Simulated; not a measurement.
## Effective band structure of LaAl2 after a short run at 300 K

Aim: the bands of LaAl2 after a short run at 300 K unfolded onto the small cell's zone, to see what atomic motion does to them. Spin–orbit coupling is left out of the bands unless a step names it.

Calculated with an electronic-structure code; DFT, LDA+U, plane-wave PAW, default files, scalar-relativistic.

### 1. The structure

The structure is cubic, space group Fd-3m (No. 227). Conventional cell: a = 8.129 Å, b = 8.129 Å, c = 8.129 Å, α = 90.00°, β = 90.00°, γ = 90.00°. La has 12 Al at 3.37 Å and 4 La at 3.52 Å nearest. Al has 6 Al at 2.87 Å and 6 La at 3.37 Å nearest. How the cell was made: md; 300 K. Farther neighbours are not listed.

### 2. Dynamics at 300 K

A short run with the thermostat set to 300 K, starting from rest and too brief to equilibrate, gives one displaced snapshot.

Input file input.yaml:

```yaml
crystal:
  lattice:
    - [8.1289284352, 0.0, 0.0]
    - [0.0, 8.1289284352, 0.0]
    - [0.0, 0.0, 8.1289284352]
  atoms:
    - { symbol: La, position: [0.75, 0.75, 0.75] }
    - { symbol: La, position: [0.25, 0.25, 0.75] }
    - { symbol: La, position: [0.25, 0.75, 0.25] }
    - { symbol: La, position: [0.75, 0.25, 0.25] }
    - { symbol: La, position: [0.5, 0.5, 0.5] }
    - { symbol: La, position: [0.0, 0.0, 0.5] }
    - { symbol: La, position: [0.0, 0.5, 0.0] }
    - { symbol: La, position: [0.5, 0.0, 0.0] }
    - { symbol: Al, position: [0.375, 0.375, 0.125] }
    - { symbol: Al, position: [0.875, 0.875, 0.125] }
    - { symbol: Al, position: [0.875, 0.375, 0.625] }
    - { symbol: Al, position: [0.375, 0.875, 0.625] }
    - { symbol: Al, position: [0.375, 0.125, 0.375] }
    - { symbol: Al, position: [0.875, 0.625, 0.375] }
    - { symbol: Al, position: [0.875, 0.125, 0.875] }
    - { symbol: Al, position: [0.375, 0.625, 0.875] }
    - { symbol: Al, position: [0.125, 0.375, 0.375] }
    - { symbol: Al, position: [0.625, 0.875, 0.375] }
    - { symbol: Al, position: [0.625, 0.375, 0.875] }
    - { symbol: Al, position: [0.125, 0.875, 0.875] }
    - { symbol: Al, position: [0.125, 0.125, 0.125] }
    - { symbol: Al, position: [0.625, 0.625, 0.125] }
    - { symbol: Al, position: [0.625, 0.125, 0.625] }
    - { symbol: Al, position: [0.125, 0.625, 0.625] }
kpoints:
  mp_grid: { grid: [2, 2, 2] }
scf:
  occupations: { method: fermi_dirac, width: 0.05 }
  n_extra_bands: 25
hamiltonian:
  xc: lda
  pseudopotentials: { kind: paw }
  hubbard: [{ species: La, l: f, u_eff: 6 }]
output:
  forces: true
md:
  timestep: 2.0
  n_steps: 60
  ensemble: nvt_langevin
  temperature: 300
  seed: 7
```

Started as:

```bash
> dft run input.yaml --threads 4 --pin off --max-ram 10240MiB --backend cpu --events-out ev --progress --plain --runs-dir out
```

Numbers of over 12 decimals in the logs are rounded to 6 here.

The log of the run:

```text
Warning: md: disabling space-group detection — thermal motion breaks the input geometry's symmetry, so no spatial operation reduces the k-mesh or symmetrises the density; time reversal is kept, so that k and −k are solved as one point where they differ and the mesh holds both, and exact exchange and, on two spinor components, a DFT+U term hold to it where the run has them: on two components no moment then forms, and  [...]
La: projections on atomic orbitals take those of the free atom [Kr 4d10] 4f0 5s2 5p6 5d1 6s2, of charge +0.00 (hamiltonian.pseudopotentials.projection_atoms); the dataset's partial waves leave at most 1.9e-5 of an orbital's norm unspanned inside its sphere
Al: projections on atomic orbitals take those of the free atom [Ne] 3s2 3p1, of charge +0.00 (hamiltonian.pseudopotentials.projection_atoms); the dataset's partial waves leave at most 3.3e-8 of an orbital's norm unspanned inside its sphere
scf.n_extra_bands = 25 over 68 filled bands (N_el = 136.0): the run solves 93 bands
Engine: dft, x86_64-unknown-linux-gnu
Pseudopotentials: kind: paw
Pseudopotential: La, paw, valence charge 11, recommended cutoff 420 eV (normal), La.paw
Pseudopotential: Al, paw, valence charge 3, recommended cutoff 420 eV (normal), Al.paw
Functional definition: SPW92
  exchange = slater_x
  correlation = pw_c
Crystal: 24 atoms, lattice volume = 537.155 Å³
Basis set: ecut = 420 eV, 10443 PW (Γ)
Bands: 93, of which v1, the nominal top of the filled ones, is band 68 counted from 1 (67 counted from 0)
Symmetry: 1 space group operations
k-points: 8
Non-local potential: La, projectors of the file, l = 0: 3, l = 1: 2, l = 2: 2, l = 3: 3
Non-local potential: Al, projectors of the file, l = 0: 2, l = 1: 2, l = 2: 1
PAW form: soft (Blöchl's): semilocal exchange-correlation on the pseudo side does not see the compensation charge
PAW frozen core: La, regenerated for the run's functional, and the local potential with it (the file was generated under x = pbe(κ = 0.804, μ = 0.219515), c = pbe(β = 0.066725))
PAW frozen core: Al, regenerated for the run's functional, and the local potential with it (the file was generated under x = pbe(κ = 0.804, μ = 0.219515), c = pbe(β = 0.066725))
PAW one-centre angular grid: La, 590 points (default); XC on 64 Gauss nodes
PAW one-centre angular grid: Al, 110 points (default); XC on 64 Gauss nodes
Initial density: superposition of atomic densities (chi_scale 0.1, normalization cell, long waves of neutral atoms under a Hubbard term (reshape's long-wave potential 0.00 eV rms, cloud 3.28 Å wide))
Initial wavefunctions: pseudopotential atomic-orbital guess
Functional: x = slater, c = lda
SCF iter   1: F=—  HF=-56825.528578 eV  |F-HF|=—  |Δ(HF+E_count)|=         —  Δρ=2.29e-2  dr2=4.71e0  ethr=3.10e-3  ⟨swp⟩=7.9  Hψ=3873  notcnv=0  defer=17
preconditioner: auto → Kerker (q_TF=auto, 2.170 Å⁻¹)  [metal: Δε(μ)=0.034 eV  Ē_g=10.134 eV  σ=0.050 eV  W_gap=0.17  n_scr=80 (ndim 8)  ℏωp=17.6 eV  f_vac=0.000  D(μ)=50.50/eV (n_scr^D=618)]
SCF iter   2: F=—  HF=-56824.290820 eV  |F-HF|=—  |Δ(HF+E_count)|=    1.24e0  Δρ=1.40e-2  dr2=1.71e0  ethr=3.10e-3  ⟨swp⟩=2.4  Hψ=958  notcnv=0  defer=62
SCF iter   3: F=—  HF=-56823.510264 eV  |F-HF|=—  |Δ(HF+E_count)|=   7.81e-1  Δρ=1.99e-3  dr2=2.02e-2  ethr=1.25e-3  ⟨swp⟩=3.4  Hψ=1288  notcnv=0  defer=66
SCF iter   4: F=—  HF=-56823.502458 eV  |F-HF|=—  |Δ(HF+E_count)|=   7.81e-3  Δρ=2.62e-4  dr2=4.40e-4  ethr=1.48e-5  ⟨swp⟩=2.0  Hψ=1261  notcnv=0  defer=66
SCF iter   5: F=—  HF=-56823.502384 eV  |F-HF|=—  |Δ(HF+E_count)|=   7.35e-5  Δρ=6.33e-5  dr2=3.45e-5  ethr=3.24e-7  ⟨swp⟩=2.1  Hψ=858  notcnv=0  defer=66
SCF iter   6: F=—  HF=-56823.502271 eV  |F-HF|=—  |Δ(HF+E_count)|=   1.13e-4  Δρ=1.43e-5  dr2=6.38e-6  ethr=2.54e-8  ⟨swp⟩=2.8  Hψ=1341  notcnv=0  defer=66
SCF iter   7: F=—  HF=-56823.502271 eV  |F-HF|=—  |Δ(HF+E_count)|=   5.18e-7  Δρ=4.29e-6  dr2=2.74e-7  ethr=4.69e-9  ⟨swp⟩=1.9  Hψ=799  notcnv=0  defer=66
SCF iter   8: F=-56823.502271 eV  HF=-56823.502271 eV  |F-HF|=3.70e-9  |Δ(HF+E_count)|=   2.26e-8  Δρ=7.44e-7  dr2=5.85e-9  ethr=7.35e-11  ⟨swp⟩=5.0  Hψ=2616  notcnv=0
SCF 1 converged in 8 iterations: F = -56823.502271 eV  dr2 = 5.85e-9
  greatest PAW one-centre occupation: 0.974 electrons in one spin orbital (limit 2), on the La atom at site 2 (counted from 0), in its partial waves of l = 0
md step     0: t =     0.00 fs  T =     0.0 K  F+E_penalty+E_count = -56823.50227068 eV  E_kin = 0.000000 eV  (8 SCF iters)
Initial density: handed on by an earlier stage of this run
Initial wavefunctions: those handed on with the density
iter 1 solved again at ethr=4.18e-8 eV; its pass at ethr=3.10e-3 eV (dr2=5.68e-5 eV) is discarded
SCF iter   1: F=—  HF=-56823.502246 eV  |F-HF|=—  |Δ(HF+E_count)|=         —  Δρ=5.31e-5  dr2=6.55e-5  ethr=4.18e-8  ⟨swp⟩=4.1  Hψ=3408  notcnv=0
preconditioner: auto → Kerker (q_TF=auto, 2.170 Å⁻¹)  [metal: Δε(μ)=0.026 eV  Ē_g=10.194 eV  σ=0.050 eV  W_gap=0.13  n_scr=80 (ndim 8)  ℏωp=17.6 eV  f_vac=0.000  D(μ)=47.88/eV (n_scr^D=586)]
SCF iter   2: F=—  HF=-56823.502239 eV  |F-HF|=—  |Δ(HF+E_count)|=   7.27e-6  Δρ=2.80e-5  dr2=1.20e-5  ethr=4.18e-8  ⟨swp⟩=1.0  Hψ=744  notcnv=0
SCF iter   3: F=—  HF=-56823.502236 eV  |F-HF|=—  |Δ(HF+E_count)|=   2.68e-6  Δρ=8.38e-6  dr2=1.26e-6  ethr=8.80e-9  ⟨swp⟩=2.0  Hψ=918  notcnv=0
SCF iter   4: F=-56823.502236 eV  HF=-56823.502236 eV  |F-HF|=9.43e-9  |Δ(HF+E_count)|=   2.19e-7  Δρ=1.80e-6  dr2=2.24e-8  ethr=7.35e-11  ⟨swp⟩=4.1  Hψ=3100  notcnv=0
SCF 2 converged in 4 iterations: F = -56823.502236 eV  dr2 = 2.24e-8
  greatest PAW one-centre occupation: 0.974 electrons in one spin orbital (limit 2), on the La atom at site 3 (counted from 0), in its partial waves of l = 0
md step     1: t =     2.00 fs  T =    12.8 K  F+E_penalty+E_count = -56823.50223609 eV  E_kin = 0.039837 eV  (4 SCF iters)
iter 1 solved again at ethr=2.00e-7 eV; its pass at ethr=3.10e-3 eV (dr2=2.71e-4 eV) is discarded
SCF iter   1: F=—  HF=-56823.502115 eV  |F-HF|=—  |Δ(HF+E_count)|=         —  Δρ=1.20e-4  dr2=3.29e-4  ethr=2.00e-7  ⟨swp⟩=3.4  Hψ=3187  notcnv=0
preconditioner: auto → Kerker (q_TF=auto, 2.170 Å⁻¹)  [metal: Δε(μ)=0.022 eV  Ē_g=10.194 eV  σ=0.050 eV  W_gap=0.11  n_scr=80 (ndim 8)  ℏωp=17.6 eV  f_vac=0.000  D(μ)=47.87/eV (n_scr^D=586)]
SCF iter   2: F=—  HF=-56823.502074 eV  |F-HF|=—  |Δ(HF+E_count)|=   4.10e-5  Δρ=6.47e-5  dr2=6.99e-5  ethr=2.00e-7  ⟨swp⟩=1.0  Hψ=744  notcnv=0
SCF iter   3: F=—  HF=-56823.501944 eV  |F-HF|=—  |Δ(HF+E_count)|=   1.31e-4  Δρ=1.71e-5  dr2=6.00e-6  ethr=5.14e-8  ⟨swp⟩=2.0  Hψ=910  notcnv=0
[...]
md step    20: t =    40.00 fs  T =   150.1 K  F+E_penalty+E_count = -56823.32951833 eV  E_kin = 0.465621 eV  (6 SCF iters)
md step    21: t =    42.00 fs  T =   148.7 K  F+E_penalty+E_count = -56823.31137971 eV  E_kin = 0.461301 eV  (4 SCF iters)
md step    22: t =    44.00 fs  T =   148.9 K  F+E_penalty+E_count = -56823.29324806 eV  E_kin = 0.461978 eV  (4 SCF iters)
md step    23: t =    46.00 fs  T =   133.7 K  F+E_penalty+E_count = -56823.27577050 eV  E_kin = 0.414915 eV  (4 SCF iters)
md step    24: t =    48.00 fs  T =   125.2 K  F+E_penalty+E_count = -56823.25966775 eV  E_kin = 0.388261 eV  (4 SCF iters)
md step    25: t =    50.00 fs  T =   144.2 K  F+E_penalty+E_count = -56823.24485832 eV  E_kin = 0.447317 eV  (4 SCF iters)
md step    26: t =    52.00 fs  T =   160.5 K  F+E_penalty+E_count = -56823.23075682 eV  E_kin = 0.497790 eV  (4 SCF iters)
md step    27: t =    54.00 fs  T =   167.0 K  F+E_penalty+E_count = -56823.21779500 eV  E_kin = 0.517995 eV  (4 SCF iters)
md step    28: t =    56.00 fs  T =   175.0 K  F+E_penalty+E_count = -56823.20397411 eV  E_kin = 0.542747 eV  (4 SCF iters)
md step    29: t =    58.00 fs  T =   180.5 K  F+E_penalty+E_count = -56823.18904428 eV  E_kin = 0.559941 eV  (4 SCF iters)
md step    30: t =    60.00 fs  T =   185.4 K  F+E_penalty+E_count = -56823.17556940 eV  E_kin = 0.575084 eV  (6 SCF iters)
md step    31: t =    62.00 fs  T =   199.0 K  F+E_penalty+E_count = -56823.16269999 eV  E_kin = 0.617219 eV  (4 SCF iters)
md step    32: t =    64.00 fs  T =   201.2 K  F+E_penalty+E_count = -56823.14871048 eV  E_kin = 0.624299 eV  (4 SCF iters)
md step    33: t =    66.00 fs  T =   210.3 K  F+E_penalty+E_count = -56823.13441553 eV  E_kin = 0.652535 eV  (4 SCF iters)
md step    34: t =    68.00 fs  T =   208.6 K  F+E_penalty+E_count = -56823.12094909 eV  E_kin = 0.647266 eV  (4 SCF iters)
md step    35: t =    70.00 fs  T =   222.1 K  F+E_penalty+E_count = -56823.10676451 eV  E_kin = 0.689051 eV  (4 SCF iters)
md step    36: t =    72.00 fs  T =   206.9 K  F+E_penalty+E_count = -56823.09268880 eV  E_kin = 0.641929 eV  (4 SCF iters)
md step    37: t =    74.00 fs  T =   221.1 K  F+E_penalty+E_count = -56823.08130606 eV  E_kin = 0.685782 eV  (4 SCF iters)
md step    38: t =    76.00 fs  T =   192.6 K  F+E_penalty+E_count = -56823.07153409 eV  E_kin = 0.597531 eV  (4 SCF iters)
md step    39: t =    78.00 fs  T =   195.9 K  F+E_penalty+E_count = -56823.06154177 eV  E_kin = 0.607807 eV  (4 SCF iters)
[...]
md step    49: t =    98.00 fs  T =   208.6 K  F+E_penalty+E_count = -56822.99359179 eV  E_kin = 0.647116 eV  (4 SCF iters)
md step    50: t =   100.00 fs  T =   222.7 K  F+E_penalty+E_count = -56822.98837049 eV  E_kin = 0.690715 eV  (6 SCF iters)
md step    51: t =   102.00 fs  T =   204.2 K  F+E_penalty+E_count = -56822.98427870 eV  E_kin = 0.633619 eV  (4 SCF iters)
md step    52: t =   104.00 fs  T =   205.8 K  F+E_penalty+E_count = -56822.98255448 eV  E_kin = 0.638570 eV  (4 SCF iters)
md step    53: t =   106.00 fs  T =   209.0 K  F+E_penalty+E_count = -56822.98027522 eV  E_kin = 0.648290 eV  (4 SCF iters)
md step    54: t =   108.00 fs  T =   218.5 K  F+E_penalty+E_count = -56822.97604993 eV  E_kin = 0.677861 eV  (4 SCF iters)
md step    55: t =   110.00 fs  T =   211.2 K  F+E_penalty+E_count = -56822.97066049 eV  E_kin = 0.655328 eV  (4 SCF iters)
md step    56: t =   112.00 fs  T =   211.7 K  F+E_penalty+E_count = -56822.96304580 eV  E_kin = 0.656625 eV  (4 SCF iters)
md step    57: t =   114.00 fs  T =   233.9 K  F+E_penalty+E_count = -56822.95288195 eV  E_kin = 0.725501 eV  (4 SCF iters)
md step    58: t =   116.00 fs  T =   235.9 K  F+E_penalty+E_count = -56822.94195832 eV  E_kin = 0.731845 eV  (4 SCF iters)
md step    59: t =   118.00 fs  T =   218.9 K  F+E_penalty+E_count = -56822.93169545 eV  E_kin = 0.679093 eV  (4 SCF iters)
iter 1 solved again at ethr=4.83e-6 eV; its pass at ethr=3.10e-3 eV (dr2=6.57e-3 eV) is discarded
SCF iter   1: F=—  HF=-56822.921770 eV  |F-HF|=—  |Δ(HF+E_count)|=         —  Δρ=5.01e-4  dr2=7.51e-3  ethr=4.83e-6  ⟨swp⟩=5.5  Hψ=3288  notcnv=0  defer=2
preconditioner: auto → Kerker (q_TF=auto, 2.170 Å⁻¹)  [metal: Δε(μ)=0.025 eV  Ē_g=10.138 eV  σ=0.050 eV  W_gap=0.12  n_scr=80 (ndim 8)  ℏωp=17.6 eV  f_vac=0.000  D(μ)=28.47/eV (n_scr^D=256)]
SCF iter   2: F=—  HF=-56822.920927 eV  |F-HF|=—  |Δ(HF+E_count)|=   8.42e-4  Δρ=2.50e-4  dr2=1.32e-3  ethr=4.83e-6  ⟨swp⟩=1.0  Hψ=744  notcnv=0
SCF iter   3: F=—  HF=-56822.920675 eV  |F-HF|=—  |Δ(HF+E_count)|=   2.53e-4  Δρ=6.74e-5  dr2=7.10e-5  ethr=9.69e-7  ⟨swp⟩=2.0  Hψ=897  notcnv=0
SCF iter   4: F=—  HF=-56822.920543 eV  |F-HF|=—  |Δ(HF+E_count)|=   1.32e-4  Δρ=1.34e-5  dr2=1.60e-6  ethr=5.22e-8  ⟨swp⟩=2.0  Hψ=1027  notcnv=0
SCF iter   5: F=—  HF=-56822.920543 eV  |F-HF|=—  |Δ(HF+E_count)|=   1.50e-7  Δρ=3.06e-6  dr2=1.40e-7  ethr=7.35e-11  ⟨swp⟩=6.0  Hψ=2916  notcnv=0
SCF iter   6: F=-56822.920543 eV  HF=-56822.920543 eV  |F-HF|=5.24e-9  |Δ(HF+E_count)|=   1.39e-8  Δρ=7.42e-7  dr2=7.33e-9  ethr=7.35e-11  ⟨swp⟩=4.9  Hψ=2253  notcnv=0
SCF 61 converged in 6 iterations: F = -56822.920543 eV  dr2 = 7.33e-9
md step    60: t =   120.00 fs  T =   250.4 K  F+E_penalty+E_count = -56822.92054277 eV  E_kin = 0.776865 eV  (6 SCF iters)
SCF converged after 6 iterations
Free energy (F): -56822.920543 eV
Harris-Foulkes:  -56822.920543 eV  (|F-HF|=5.24e-9)
Internal energy: -56822.694009 eV  (E = F + TS)
E sigma→0 (E₀):  -56822.807276 eV
Entropy (-TS):   -0.226534 eV (-9.439 meV/atom)
Fermi energy:    9.799846 eV
--- Per-component energies (eV) ---
  E_band       = -217.216435
  E_kinetic    = 1917.046401
  E_local      = -3054.924128  (includes V_loc(G=0)·N_el)
  E_nonlocal   = 947.251057
  E_hartree    = 1106.446603
  E_xc         = -1743.582244
  E_vxc        = -1657.485933  (∫ρ·V_xc dr)
  E_hubbard    = 1.408886  (on-site DFT+U / exact-exchange correction)
  E_vhub       = 1.402698  (the Hubbard potential's part of the band-sum identity)
  E_paw        = -49029.089676  (= ΣΔE_a)
  E_vpaw       = -583.399784  (= ΣTr[D̂ρ^β])
  E_aug_tail   = -0.000062  (compensation charges beyond the density's cutoff)
  E_ewald      = -6970.724040
  E_core_change = 3.473195  (= ΣΔE_core)
  E_smearing   = -0.226534  (= −TS)
  E_closure    = 0.000000  (closes the sum)
  Σ components = -56822.920543   (vs F -56822.920543, Δ=0.00e0)
--- Forces (eV/Å), atoms counted from 1 ---
  atom   1  La     0.02316275    -0.21060367     0.29410001
  atom   2  La    -0.11828606    -0.13317687    -0.09453373
  atom   3  La    -0.14186222    -0.05250303     0.28974789
  atom   4  La    -0.07723618    -0.05100780     0.16177420
  atom   5  La     0.33850715     0.24452323     0.68049870
  atom   6  La    -0.37382716    -0.54290155    -0.08160034
  atom   7  La    -0.15532265    -0.02595701    -0.43590737
  atom   8  La     0.05157629    -0.42708099    -0.19808349
  atom   9  Al    -0.04352684     0.02545418     0.05830841
  atom  10  Al    -0.07371074     0.54892037     0.34275824
  atom  11  Al    -0.23025724     0.23115578    -0.10200476
  atom  12  Al     0.11461596    -0.25411275     0.04339215
  atom  13  Al     0.30975621     0.29457092    -0.21503226
  atom  14  Al     0.35648613    -0.01179621    -0.08934308
  atom  15  Al     0.14885467    -0.17836351    -0.07471932
  atom  16  Al     0.21485575     0.13277360    -0.65342425
  atom  17  Al    -0.54656105     0.22879105     0.24166525
  atom  18  Al     0.34653585    -0.21075222     0.19244223
  atom  19  Al     0.16784750     0.38971624     0.16089302
  atom  20  Al    -0.06302146    -0.17880423    -0.09975622
  atom  21  Al     0.08210836    -0.49520603    -0.41035909
  atom  22  Al    -0.24939193     0.00663924    -0.13355181
  atom  23  Al    -0.22102820     0.19569201     0.03128268
  atom  24  Al     0.13971083     0.47402849     0.09143801
  max |Σ_I F_I| component: 1.49e-5 eV/Å
Occupation matrices written to <dir>
--- MD trajectory: 60 steps, t = 0.0 → 120.0 fs ---
  final state: T = 250.4 K   F+E_penalty+E_count = -56822.92054277 eV   E_kin = 0.776865 eV
```

Elapsed: 4.5 min, on 4 threads of INTEL XEON PLATINUM 8581C at 2.10GHz (Emerald Rapids), shared host; peak memory 2.2 GiB; 17 min of CPU time.

The column dr2 measures how far the density is from self-consistency, as an energy; F and HF (Harris–Foulkes) agree once it is small.

The trajectory, sampled:

| time (fs) | T (K) | potential (meV/atom) |
| --- | --- | --- |
| 0.0 | 0 | 0.0 |
| 8.0 | 36 | 0.1 |
| 16.0 | 78 | 0.7 |
| 24.0 | 98 | 2.0 |
| 32.0 | 124 | 4.3 |
| 40.0 | 150 | 7.2 |
| 48.0 | 125 | 10.1 |
| 56.0 | 175 | 12.4 |
| 64.0 | 201 | 14.7 |
| 72.0 | 207 | 17.1 |
| 80.0 | 196 | 18.8 |
| 88.0 | 201 | 20.2 |
| 96.0 | 211 | 21.0 |
| 104.0 | 206 | 21.7 |
| 112.0 | 212 | 22.5 |
| 120.0 | 250 | 24.2 |

Mean square displacement at the end: La 0.018 Å², Al 0.016 Å².

Positions (Å) and forces (eV/Å) at 120.0 fs:

```xyz
24
Lattice="8.129 0.000 0.000 0.000 8.129 0.000 0.000 0.000 8.129" Properties=species:S:1:pos:R:3:forces:R:3 pbc="T T T"
La    6.095    6.076    6.011    0.023   -0.211    0.294
La    2.169    2.016    6.175   -0.118   -0.133   -0.095
La    2.058    6.109    2.010   -0.142   -0.053    0.290
La    6.183    2.078    2.056   -0.077   -0.051    0.162
La    4.152    3.910    3.870    0.339    0.245    0.680
La    0.120    0.033    4.141   -0.374   -0.543   -0.082
La    0.119    4.044    0.157   -0.155   -0.026   -0.436
La    4.134    0.088    0.091    0.052   -0.427   -0.198
Al    3.133    3.011    0.998   -0.044    0.025    0.058
Al    7.161    6.961    0.911   -0.074    0.549    0.343
Al    7.272    2.958    5.171   -0.230    0.231   -0.102
Al    3.081    7.084    5.126    0.115   -0.254    0.043
Al    3.020    0.864    3.153    0.310    0.295   -0.215
Al    7.101    5.103    3.120    0.356   -0.012   -0.089
Al    7.149    1.003    7.174    0.149   -0.178   -0.075
Al    3.059    5.060    7.291    0.215    0.133   -0.653
Al    1.239    2.972    3.091   -0.547    0.229    0.242
Al    5.055    7.118    3.003    0.347   -0.211    0.192
Al    5.142    2.968    7.049    0.168    0.390    0.161
Al    1.076    7.140    7.159   -0.063   -0.179   -0.100
Al    1.048    1.093    1.154    0.082   -0.495   -0.410
Al    5.199    5.070    0.988   -0.249    0.007   -0.134
Al    5.210    0.917    5.085   -0.221    0.196    0.031
Al    1.074    4.913    5.115    0.140    0.474    0.091
```

The pair distribution g(r) has structure finer than the step of the table below, so its rows give means over 0.25 Å, whole bins alone (the curve runs from 0.0356 to 5.65 Å). Peaks (Å: height): Al–Al 2.881: 8.20, 5.015: 4.81; Al–La 3.379: 10.4, 5.299: 7.36; La–La 3.521: 6.82.

From the last frames. Pair distribution g(r) against r; means over each step:

| r (Å) | Al–Al | Al–La | La–La |
| --- | --- | --- | --- |
| 2.50 | 0 | 0 | 0 |
| 2.75 | 3.91 | 0 | 0 |
| 3.00 | 3.81 | 0.145 | 0 |
| 3.25 | 0.0394 | 5.97 | 0.698 |
| 3.50 | 0 | 4.97 | 5.00 |
| 3.75 | 0 | 0.219 | 1.19 |
| 4.00 | 0 | 3.6e-4 | 0 |
| 4.25 | 0 | 0 | 0 |
| 4.50 | 0 | 0 | 0 |
| 4.75 | 1.04 | 9.2e-4 | 0 |
| 5.00 | 3.52 | 0.448 | 0 |
| 5.25 | 0.615 | 4.68 | 0.0989 |
| 5.50 | 0.511 | 1.00 | 1.04 |

This step gave:

* free energy: -56822.9205 eV
* energy at zero smearing: -56822.8073 eV
* smearing term TS: 0.2265 eV
* Fermi energy: 9.800 eV
* symmetry operations: 1

[end of part 1 of 3]

[Logs are printed without paths, hosts, clocks, repeated set-up lines and the standing remarks that a program may print on its own settings, such as how far it seeks lower states.]

[Hosts, paths, dates, database ids (printed as entryN), source tags and the programs' standing remarks are cut or masked in the printed files.]

[Maps of the electrostatic potential energy from the program leave out the sawtooth potential of an applied field or a dipole correction, so their vacuum need not be flat; work functions include it.]
